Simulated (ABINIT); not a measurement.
# LiF (Griceite): Bethe-Salpeter spectra with ABINIT, part 2 of 2

Aim: the absorption spectrum of LiF (Griceite) with electron-hole interaction, and what each part of the kernel does.

ABINIT 10.8.3; PBE and many-body steps on it, plane waves. Known limits of the many-body steps: not at the basis limit; bindings not settled in the k mesh.

So far. Step 13 (Empty states on the mesh, 14×14×14 mesh, 19 bands): On this mesh the gap is 9.126 eV.

## (14) Denser, shifted k mesh (14×14×14)

This step: Bethe-Salpeter equation on PBE with a scissors shift, plane waves, norm-conserving pseudopotentials.

run.abi reads:

```
acell 3*1.0 Angstrom
rprim 
  0.000000000000 2.014000000000 2.014000000000
  2.014000000000 0.000000000000 2.014000000000
  2.014000000000 2.014000000000 -0.000000000000
ntypat 2
znucl 3 9
natom 2
typat 1 2
xred 
  0.000000000000 0.000000000000 0.000000000000
  0.500000000000 0.500000000000 0.500000000000
pp_dirpath "pseudos"
pseudos "Li.upf, F.upf"
ecut 36
ngkpt 14 14 14
nshiftk 1
shiftk 0.11 0.21 0.31
kptopt 3
chksymbreak 0
istwfk *1
occopt 1
irdwfk 1
optdriver 99
bs_calctype 1
mbpt_sciss 4.246 eV
bs_loband 3
nband 7
bs_exchange_term 1
bs_coulomb_term 21
bs_coupling 0
bs_algorithm 2
bs_freq_mesh 0 19 0.1 eV
zcut 0.15 eV
ecuteps 3
ecutwfn 18
inclvkb 2
mdf_epsinf 2.05
irdden 1
bs_haydock_niter 300
bs_haydock_tol -0.02 0
indata_prefix "in"
outdata_prefix "out"
tmpdata_prefix "tmp"
```

Started as:

```sh
$ OMP_NUM_THREADS=1 mpirun -n 8 abinit run.abi > log
```

The job ended after 14 min (8 MPI ranks of Arm Neoverse V1, shared host; peak memory 8.3 GiB).

Numbers from this step:

| Quantity | Value |
| --- | --- |
| direct gap of the transition levels | 13.37 eV |
| transitions in the window | 16464 |
| Coulomb term of one mesh cell | 0.5613 eV |

The ε₂ has structure finer than the step of the table below, so its rows give means over 1 eV, whole bins alone (the curve runs from 0 to 18.9 eV). Peaks (eV: height): BSE 11.1: 10.9, 12.7: 1.99; no electron-hole interaction 15.5: 2.57; Kohn-Sham, no shift 11.3: 2.58, 17.1: 2.40.

Mean over the three Cartesian directions of q; broadening 0.15 eV; transition window only. Limits: finite bands, cutoff and mesh; exciton not shown settled in the k mesh. Table of ε₂ by photon energy; means over each step:

| photon energy (eV) | BSE | no electron-hole interaction | Kohn-Sham, no shift |
| --- | --- | --- | --- |
| 1 | 0.00118 | 4.7e-4 | 0.00118 |
| 2 | 0.00247 | 9.8e-4 | 0.00247 |
| 3 | 0.00398 | 0.00153 | 0.00398 |
| 4 | 0.00594 | 0.00216 | 0.00597 |
| 5 | 0.00862 | 0.00290 | 0.00870 |
| 6 | 0.0127 | 0.00381 | 0.0130 |
| 7 | 0.0197 | 0.00502 | 0.0209 |
| 8 | 0.0336 | 0.00662 | 0.0399 |
| 9 | 0.0704 | 0.00897 | 0.215 |
| 10 | 0.262 | 0.0127 | 0.869 |
| 11 | 4.49 | 0.0192 | 2.01 |
| 12 | 0.749 | 0.0337 | 2.14 |
| 13 | 1.40 | 0.119 | 1.52 |
| 14 | 0.866 | 0.703 | 1.04 |
| 15 | 0.885 | 1.67 | 0.662 |
| 16 | 0.775 | 2.28 | 0.818 |
| 17 | 0.640 | 1.66 | 1.79 |
| 18 | 0.819 | 1.16 | 0.925 |

## (15) Negative scissors

run.abi: that of step 14 with these lines changed.

```diff
@@ -15,6 +15,6 @@
 ecut 36
-ngkpt 14 14 14
+ngkpt 8 8 8
 nshiftk 1
-shiftk 0.11 0.21 0.31
-kptopt 3
+shiftk 0 0 0
+kptopt 1
 chksymbreak 0
@@ -25,3 +25,3 @@
 bs_calctype 1
-mbpt_sciss 4.246 eV
+mbpt_sciss -3.0 eV
 bs_loband 3
@@ -29,14 +29,11 @@
 bs_exchange_term 1
-bs_coulomb_term 21
+bs_coulomb_term 11
 bs_coupling 0
-bs_algorithm 2
-bs_freq_mesh 0 19 0.1 eV
+bs_algorithm 1
+bs_freq_mesh 0 9 0.05 eV
 zcut 0.15 eV
-ecuteps 3
+ecuteps 4
 ecutwfn 18
 inclvkb 2
-mdf_epsinf 2.05
-irdden 1
-bs_haydock_niter 300
-bs_haydock_tol -0.02 0
+irdscr 1
 indata_prefix "in"
```

The job ended after 2.5 min (8 MPI ranks; peak memory 0.72 GiB; 20 min of CPU time).

The run ended normally, though the input holds a fault or crude settings.

The fault put into this input: negative scissors.

## (16) The runs together

Times are wall times on 8 MPI ranks of Arm Neoverse V1, shared host, good to a factor of about two.

| run | mesh | transitions | broadening (eV) | direct gap (eV) | lowest state (eV) | binding (eV) | mesh cell's term (eV) | tallest peak (eV) | height | time |
| --- | --- | --- | --- | --- | --- | --- | --- | --- | --- | --- |
| excitons | 8×8×8 | 3072 | 0.15 | 13.361 | 11.159 | 2.202 | 1.024 | 11.20 | 9.65 | 2.4 min |
| triplet (no exchange term) | 8×8×8 | 3072 | 0.15 | 13.361 | 10.988 | 2.373 | 1.024 | - | - | 2.4 min |
| beyond Tamm-Dancoff | 8×8×8 | 3072 | 0.15 | 13.361 | 11.160 | 2.201 | 1.024 | 11.20 | 9.65 | 20 min |
| RPA with local fields (no direct term) | 8×8×8 | 3072 | 0.15 | 13.361 | - | - | - | 16.00 | 3.63 | 3.4 s |
| model screening | 8×8×8 | 3072 | 0.15 | 13.361 | - | - | 0.982 | 11.30 | 9.43 | 28 s |
| denser, shifted k mesh (10×10×10) | 10×10×10 | 6000 | 0.15 | 13.384 | - | - | 0.786 | 11.10 | 11.0 | 2 min |
| denser, shifted k mesh (14×14×14) | 14×14×14 | 16464 | 0.15 | 13.373 | - | - | 0.561 | 11.10 | 10.9 | 14 min |

## (17) What came out

| Property | Result |
| --- | --- |
| excitons | lowest state 11.159 eV |
| triplet (no exchange term) | lowest state 10.988 eV |
| beyond Tamm-Dancoff | lowest state 11.160 eV |
| RPA with local fields (no direct term) | tallest peak 16.0 eV |
| model screening | tallest peak 11.3 eV |
| denser, shifted k mesh (10×10×10) | tallest peak 11.1 eV |
| denser, shifted k mesh (14×14×14) | tallest peak 11.1 eV |

On the 8×8×8 mesh the lowest exciton lies at 11.159 eV, 2.202 eV below the direct gap; one cell of the mesh carries a screened Coulomb term of 1.02 eV, so this binding is not shown settled. Triplet (no exchange term), against «excitons (8×8×8)»: the lowest state moves by −0.171 eV (keys changed: bs_exchange_term and bs_freq_mesh). Triplets are dark. Beyond Tamm-Dancoff, against «excitons (8×8×8)»: the lowest state stays within 0.01 eV (keys changed: bs_coupling and bs_freq_mesh). RPA with local fields (no direct term), against «excitons (8×8×8)»: the tallest peak goes from 11.20 eV to 16.00 eV (keys changed: bs_coulomb_term, bs_algorithm, bs_haydock_niter and bs_haydock_tol). Model screening, against «excitons (8×8×8)»: the tallest peak goes from 11.20 eV to 11.30 eV (keys changed: bs_coulomb_term, bs_algorithm, irdscr, mdf_epsinf, irdden, bs_haydock_niter and bs_haydock_tol). Denser, shifted k mesh (10×10×10), against «model screening (8×8×8)»: the tallest peak goes from 11.30 eV to 11.10 eV (keys changed: ngkpt, shiftk, kptopt and ecuteps). Denser, shifted k mesh (14×14×14), against «denser, shifted k mesh (10×10×10)»: the tallest peak stays (keys changed: ngkpt). For «beyond Tamm-Dancoff» the program prints the energy to 0.01 eV alone, so further digits and smaller shifts mean nothing. A rigid shift treats all transitions alike. In the G0W0 table the openings from the upper filled bands to the empty bands at the same k run from +4.25 to +5.15 eV (median +5.15), where the shift is +4.25 eV, so peaks stand off by such differences. Lines within a few meV of each other can be one level split by numerical noise, or distinct levels. Screening is static and electronic alone, and only transitions inside the band window count.

[Paths, hosts, dates, memory and timing lines, banners, echoed tables and standing remarks are left out of the program output.]

[Logs are printed without paths, hosts, clocks, repeated set-up lines and the standing remarks that a program may print on its own settings, such as how far it seeks lower states.]

[Runs of the session that timed out or met a known fault of the program may be left out.]

[Hosts, paths, dates, database ids (printed as entryN), source tags and the programs' standing remarks are cut or masked in the printed files.]

[G0W0 gaps are taken among the corrected bands and points alone; a level outside them can change the order at an edge.]

[Where the unnamed code stands beside ABINIT at settings called matched, ABINIT's density can come from a denser mesh and the files from another edition; pairs whose starting gaps differed by over 0.03 eV were left out, so agreement reads better than it is.]
